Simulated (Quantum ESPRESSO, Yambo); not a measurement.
Two runs on GaP (F-43m).

```
Ga P
1.0
     0.00000    2.72525    2.72525
     2.72525    0.00000    2.72525
     2.72525    2.72525    0.00000
Ga P
1 1
Direct
  0.00000 0.00000 0.00000
  0.25000 0.25000 0.25000
```

The cell and positions come from the Crystallography Open Database and are kept as given unless a step says otherwise.

The first (Yambo, G0W0 on PBE, norm-conserving files, 6×6×6 mesh, 115 bands, screening to 142.9 eV, Godby-Needs plasmon pole) moved the gap on the mesh from 1.65 eV to 2.18 eV.

Question: What gap does the second give (Yambo, one-shot COHSEX on PBE, norm-conserving files, 6×6×6 mesh, 115 bands, screening to 142.9 eV, static)?

2.60 eV, that is +0.42 eV from the first. The static limit lacks the factor Z and usually overshoots.

In the one-shot COHSEX run levels were corrected at 2 k points alone, so a gap called «on the mesh» is the least over those, and an edge elsewhere would be missed.

A denser mesh or path gives a starting gap of 1.59 eV: the GW mesh misses a band edge, so its gaps are not the fundamental one.

Wall times in the study that this comes from, which may hold more runs than are used here (PBE, GaP, 2 atoms, k-mesh 6×6×6, cutoff 72 Ry), all on 4 MPI ranks of Arm Neoverse V1, shared host:

| program | run | bands | wall time |
| --- | --- | --- | --- |
| Quantum ESPRESSO's pw.x | SCF | – | 3.4 s |
| Quantum ESPRESSO's pw.x | states at fixed density | 268 | 35 s |

Each time is that of one step. Some steps read the files of earlier runs, which need not all be listed here.

[Paths, hosts, dates, memory and timing lines, banners, echoed tables and standing remarks are left out of the program output.]

[Logs are printed without paths, hosts, clocks, repeated set-up lines and the standing remarks that a program may print on its own settings, such as how far it seeks lower states.]

[Runs of the session that timed out or met a known fault of the program may be left out.]

[Hosts, paths, dates, database ids (printed as entryN), source tags and the programs' standing remarks are cut or masked in the printed files.]

[This study's Quantum ESPRESSO runs used version 7.5.]
